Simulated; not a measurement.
# Direct or indirect: BaO (Fm-3m)

```
Ba O
1.0
     0.00000    2.75000    2.75000
     2.75000    0.00000    2.75000
     2.75000    2.75000    0.00000
Ba O
1 1
Direct
  0.00000 0.00000 0.00000
  0.50000 0.50000 0.50000
```

Method: PBE, independent particles, without spin-orbit coupling, line width 0.15 eV (Gaussian). The band structure gives a fundamental gap of 1.97 eV. The spectrum of vertical transitions near the edge:

```
E (eV)  Im ε, E ∥ xyz
  1.50           0.00
  1.62           0.00
  1.74           0.00
  1.86           0.00
  1.98           0.00
  2.10           0.04
  2.22           0.19
  2.34           0.43
  2.46           0.62
  2.58           0.71
  2.70           0.77
  2.82           0.80
  2.94           0.82
  3.06           0.84
  3.18           0.85
  3.30           0.86
  3.42           0.87
```

Is the gap direct or indirect, and about where do vertical transitions set in?

Direct: the band path has its least direct gap at the fundamental one, 1.97 eV, and the curves rise from there. Lines are broadened by 0.15 eV, which spreads the edge.

Run times and hardware (PBE, BaO, 2 atoms, k-mesh 7×7×7, cutoff 420 eV), all on 4 threads of Intel Xeon Platinum 8375C at 2.90GHz (Ice Lake), shared host:

| run | dense mesh | wall time |
| --- | --- | --- |
| SCF and bands | – | 2.7 s |
| SCF and optical response | 8×8×8 | 3.3 s |

[Logs are printed without paths, hosts, clocks, repeated set-up lines and the standing remarks that a program may print on its own settings, such as how far it seeks lower states.]
